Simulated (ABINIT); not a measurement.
# Quasiparticle gap of LiTaO3 (R3c) in ABINIT, part 3 of 3

Wanted: ground state, empty states, screening and self-energy for LiTaO3 (R3c).

ABINIT 10.8.3; LDA and many-body steps on it, plane waves. Known limits of the many-body steps: not at the basis limit; no spin-orbit coupling; coarse k mesh.

So far. Step 4 (Empty states on the mesh, 2×2×2 mesh, 217 bands): On this mesh the gap is 3.817 eV. Step 5 (Screening, 2×2×2 mesh, 199 bands, screening to 106.1 eV): Local fields lower ε∞ by 8 %. On a Γ-centred mesh this coarse the value itself is usually too large, while a short band sum pulls it down.

## Step 6: Self-energy, 2×2×2 mesh, 199 bands, screening to 106.1 eV

The self-energy is evaluated for the states that the input lists, and the levels follow from it, in one-shot runs by the linearised quasiparticle equation.

This step: G0W0 on LDA, plane waves, norm-conserving pseudopotentials.

The input, run.abi:

```
acell 3*1.0 Angstrom
rprim 
  2.576999999999 1.487831643701 4.594333333300
  -2.576999999999 1.487831643701 4.594333333300
  -0.000000000000 -2.975663287402 4.594333333300
ntypat 3
znucl 3 73 8
natom 10
typat 1 1 2 2 3 3 3 3 3 3
xred 
  0.280800000000 0.280800000000 0.280800000000
  0.780800000000 0.780800000000 0.780800000000
  0.000900000000 0.000900000000 0.000900000000
  0.500900000000 0.500900000000 0.500900000000
  0.119270000000 0.363700000000 0.726430000000
  0.726430000000 0.119270000000 0.363700000000
  0.363700000000 0.726430000000 0.119270000000
  0.226430000000 0.863700000000 0.619270000000
  0.863700000000 0.619270000000 0.226430000000
  0.619270000000 0.226430000000 0.863700000000
pp_dirpath "pseudos"
pseudos "Li.upf, Ta.upf, O.upf"
ecut 36
ngkpt 2 2 2
nshiftk 1
shiftk 0 0 0
kptopt 1
chksymbreak 0
istwfk *1
occopt 1
irdwfk 1
optdriver 4
nband 199
gwcalctyp 0
ecutsigx 36
symsigma 1
nkptgw 4
kptgw 
  0.0000000000 0.0000000000 0.0000000000
  0.5000000000 0.0000000000 0.0000000000
  0.5000000000 0.5000000000 0.0000000000
  0.5000000000 0.5000000000 0.5000000000
bdgw 
  17 40
  17 40
  17 40
  17 40
ecuteps 3.9
irdscr 1
ppmodel 1
indata_prefix "in"
outdata_prefix "out"
tmpdata_prefix "tmp"
```

The run is started by

```sh
$ OMP_NUM_THREADS=1 mpirun -n 4 abinit run.abi > log
```

Numbers of over 12 decimals in the logs are rounded to 6 here.

The program printed:

```text
.Version 10.8.3 of ABINIT. v10.8.2 released Aug 2026.

 Symmetries : space group R3 c (#161); Bravais hR (rhombohedral)
[... echo of the input left out ...]
== DATASET  1 ==================================================================
-   mpi_nproc: 4, omp_nthreads: 1 (-1 if OMP is not activated)

--- !DatasetInfo
iteration_state: {dtset: 1, }
dimensions: {natom: 10, nkpt: 4, mband: 199, nsppol: 1, nspinor: 1, nspden: 1, mpw: 7372, }
cutoff_energies: {ecut:  36.0, pawecutdg:  -1.0, }
electrons: {nelect:   6.80000000E+01, charge:   0.00000000E+00, occopt:   1.00000000E+00, tsmear:   1.00000000E-02, }

 SIGMA: Calculation of the GW corrections

 Based on a program developped by R.W. Godby, V. Olevano, G. Onida, and L. Reining.
 Incorporated in ABINIT by V. Olevano, G.-M. Rignanese, and M. Torrent.
.Using double precision arithmetic ; gwpc =  8

[... cell and pseudopotentials left out ...]
--------------------------------------------------------------------------------

 ==== K-mesh for the wavefunctions ====
 Number of points in the irreducible wedge :     4
[... list of points left out ...]
 Together with  6 symmetry operations and time-reversal symmetry
 yields     8 points in the full Brillouin Zone.

 ==== Q-mesh for screening function ====
 Number of points in the irreducible wedge :     4
[... list of points left out ...]
 Together with  6 symmetry operations and time-reversal symmetry
 yields     8 points in the full Brillouin Zone.

 vcoul_init : cutoff-mode = AUXILIARY_FUNCTION
 q-points for optical limit:   1
     1)      0.000010    0.000020    0.000030
 setmesh: FFT mesh size selected  =    60x   60x   60
          total number of points  =       216000

 Number of electrons calculated from density =   68.0000; Expected =   68.0000
 average of density, n =  0.095339
 r_s =    1.3579
 omega_plasma =   29.7845 [eV]

 === KS Band Gaps ===
  >>>> For spin  1
   Minimum direct gap =   3.8169 [eV], located at k-point      :   0.0000  0.0000  0.0000
   Fundamental gap    =   3.8169 [eV], Top of valence bands at :   0.0000  0.0000  0.0000
                                       Bottom of conduction at :   0.0000  0.0000  0.0000
 SIGMA fundamental parameters:
 PLASMON POLE MODEL  1
 number of plane-waves for SigmaX                 7325
 number of plane-waves for SigmaC and W            277
 number of plane-waves for wavefunctions          7325
 number of bands                                   199
 number of independent spin polarizations            1
 number of spinorial components                      1
 number of k-points in IBZ                           4
 number of q-points in IBZ                           4
 number of symmetry operations                       6
 number of k-points in BZ                            8
 number of q-points in BZ                            8
 number of frequencies for dSigma/dE                 9
 frequency step for dSigma/dE [eV]                0.25
 number of omega for Sigma on real axis              0
 max omega for Sigma on real axis  [eV]           0.00
 zcut for avoiding poles [eV]                     0.10

 EPSILON^-1 parameters (SCR file):
 dimension of the eps^-1 matrix on file            277
 dimension of the eps^-1 matrix used               277
 number of plane-waves for wavefunctions          7325
 number of bands                                   199
 number of q-points in IBZ                           4
 number of frequencies                               2
 number of real frequencies                          1
 number of imag frequencies                          1

 matrix elements of self-energy operator (all in [eV])

 Perturbative Calculation

--- !SelfEnergy_ee
iteration_state: {dtset: 1, }
kpoint     : [   0.000,    0.000,    0.000, ]
spin       : 1
KS_gap     :    3.817
QP_gap     :    5.687
Delta_QP_KS:    1.870
data: !SigmaeeData |
     Band     E0 <VxcDFT>   SigX SigC(E0)      Z dSigC/dE  Sig(E)    E-E0       E
       17  -0.882 -16.952 -22.465   4.995   0.778  -0.286 -17.355  -0.403  -1.284
       18  -0.788 -18.158 -23.385   4.910   0.784  -0.276 -18.406  -0.248  -1.036
       19  -0.788 -18.158 -23.385   4.910   0.784  -0.276 -18.406  -0.248  -1.036
       20  -0.447 -16.495 -21.685   4.749   0.782  -0.279 -16.840  -0.345  -0.793
       21  -0.447 -16.495 -21.685   4.749   0.782  -0.279 -16.840  -0.345  -0.793
       22  -0.162 -16.683 -21.957   4.765   0.790  -0.266 -17.086  -0.402  -0.564
       23   1.568 -17.980 -23.061   4.621   0.791  -0.265 -18.343  -0.364   1.204
       24   1.568 -17.980 -23.061   4.621   0.791  -0.265 -18.343  -0.364   1.204
       25   1.745 -18.338 -23.228   4.519   0.792  -0.262 -18.632  -0.294   1.452
       26   2.592 -18.113 -23.110   4.619   0.786  -0.272 -18.410  -0.297   2.295
[...]
--- !SelfEnergy_ee
iteration_state: {dtset: 1, }
kpoint     : [   0.500,    0.000,    0.000, ]
spin       : 1
KS_gap     :    4.836
QP_gap     :    6.754
Delta_QP_KS:    1.918
data: !SigmaeeData |
     Band     E0 <VxcDFT>   SigX SigC(E0)      Z dSigC/dE  Sig(E)    E-E0       E
[...]
--- !SelfEnergy_ee
iteration_state: {dtset: 1, }
kpoint     : [   0.500,    0.500,    0.000, ]
spin       : 1
KS_gap     :    4.122
QP_gap     :    6.012
Delta_QP_KS:    1.890
data: !SigmaeeData |
     Band     E0 <VxcDFT>   SigX SigC(E0)      Z dSigC/dE  Sig(E)    E-E0       E
[...]
--- !SelfEnergy_ee
iteration_state: {dtset: 1, }
kpoint     : [   0.500,    0.500,    0.500, ]
spin       : 1
KS_gap     :    5.473
QP_gap     :    7.402
Delta_QP_KS:    1.930
data: !SigmaeeData |
     Band     E0 <VxcDFT>   SigX SigC(E0)      Z dSigC/dE  Sig(E)    E-E0       E
[...]
36   9.083 -16.464 -10.138  -4.146   0.828  -0.208 -14.659   1.805  10.887
       37   9.381 -17.561 -11.202  -4.023   0.820  -0.220 -15.647   1.914  11.295
       38   9.381 -17.561 -11.202  -4.023   0.820  -0.220 -15.647   1.914  11.295
       39   9.381 -17.561 -11.202  -4.023   0.820  -0.220 -15.647   1.914  11.295
       40   9.381 -17.561 -11.202  -4.023   0.820  -0.220 -15.647   1.914  11.295

 New Fermi energy :        2.442318E-01 Ha ,    6.645885E+00 eV

 === QP Band Gaps ===
  >>>> For spin  1
   Minimum direct gap =   5.6867 [eV], located at k-point      :   0.0000  0.0000  0.0000
   Fundamental gap    =   5.6867 [eV], Top of valence bands at :   0.0000  0.0000  0.0000
                                       Bottom of conduction at :   0.0000  0.0000  0.0000

== END DATASET(S) ==============================================================
================================================================================

 -outvars: echo values of variables after computation  --------
           etotal      0.0000000000E+00
            nband         199
             nkpt           4
          spgroup         161
 [... the other variables as echoed above ...]

 Calculation completed.
```

Wall time 1.9 min (4 MPI ranks of Arm Neoverse V1, shared host); peak memory 2.4 GiB.

This step gave:

| Quantity | Value |
| --- | --- |
| G0W0 gap on the mesh | 5.686 eV |
| starting gap on the mesh | 3.817 eV |
| k of the valence top | 0, 0, 0 |
| k of the conduction bottom | 0, 0, 0 |
| Z at the valence top | 0.786 |
| Z at the conduction bottom | 0.834 |
| least direct G0W0 gap on the computed points | 5.686 eV |

The gap on the mesh goes from 3.82 eV to 5.69 eV, a correction of +1.87 eV. The start differs from the 3.80 eV found before because the two sample other k points.

Limits: finite bands, cutoff and mesh; no spin-orbit coupling; coarse k mesh. v1 is the top filled band, c1 the lowest empty one. Levels before and after the correction, in eV, zero at the valence-band top of each column:

```tsv
	conduction bottom	valence top
Kohn-Sham	3.82	0.00
G0W0	5.69	0.00
```

```tsv
	level	energy (eV)
Kohn-Sham	Γ v4	-0.468
Kohn-Sham	Γ v3	-0.362
Kohn-Sham	Γ v2-v1	0.000
Kohn-Sham	Γ c1-c2	3.817
Kohn-Sham	Γ c3	4.167
Kohn-Sham	Γ c4	5.900
G0W0	Γ v4	-0.499
G0W0	Γ v3	-0.365
G0W0	Γ v2-v1	0.000
G0W0	Γ c1-c2	5.686
G0W0	Γ c3	6.002
G0W0	Γ c4	7.969
```

## Step 7: Where the time went

Times are wall times on 4 MPI ranks of Arm Neoverse V1, shared host, good to a factor of about two.

```tsv
step	time	share	memory (GiB)
ground state	3.3 min	35 %	0.59
bands along the symmetry lines	69 s	12 %	0.5
empty states on the mesh	88 s	16 %	0.51
screening	87 s	16 %	2.2
self-energy	1.9 min	21 %	2.4
```

## Step 8: Summary of results

```json
{
 "LDA gap": "3.80 eV, indirect (only 21 meV under the direct gap)",
 "G0W0 gap on the mesh": "5.69 eV",
 "G0W0 gap over the zone (rigid shift)": "5.67 eV",
 "GW settings": "2×2×2 mesh, 199 bands, screening to 106.1 eV, Godby-Needs plasmon pole",
 "known limits": "not at the basis limit; no spin-orbit coupling; coarse k mesh"
}
```

In words: G0W0 moves the gap on the mesh from 3.82 eV to 5.69 eV (+1.87 eV), with Z of 0.79 and 0.83 at the edges. The mesh misses the band edges by 0.02 eV in all; a rigid shift gives 5.67 eV for the zone. Local fields lower the RPA ε∞ on this mesh from 5.71 to 5.28; a Γ-centred mesh this coarse tends to raise both, most where the direct gap is narrow, while a short band sum lowers them. The dearest step here is «ground state». Bands and cutoff are finite, so the gap is not at the basis limit. The miss can reach some tenths of an eV and take either sign; the mesh is an error of its own. The 2×2×2 mesh is coarse for this cell, which bears on the long-range parts of exchange and screening. The many-body steps are scalar-relativistic: spin-orbit coupling is not in them.

[Paths, hosts, dates, memory and timing lines, banners, echoed tables and standing remarks are left out of the program output.]

[Logs are printed without paths, hosts, clocks, repeated set-up lines and the standing remarks that a program may print on its own settings, such as how far it seeks lower states.]

[Runs of the session that timed out or met a known fault of the program may be left out.]

[Hosts, paths, dates, database ids (printed as entryN), source tags and the programs' standing remarks are cut or masked in the printed files.]

[G0W0 gaps are taken among the corrected bands and points alone; a level outside them can change the order at an edge.]

[Where the unnamed code stands beside ABINIT at settings called matched, ABINIT's density can come from a denser mesh and the files from another edition; pairs whose starting gaps differed by over 0.03 eV were left out, so agreement reads better than it is.]
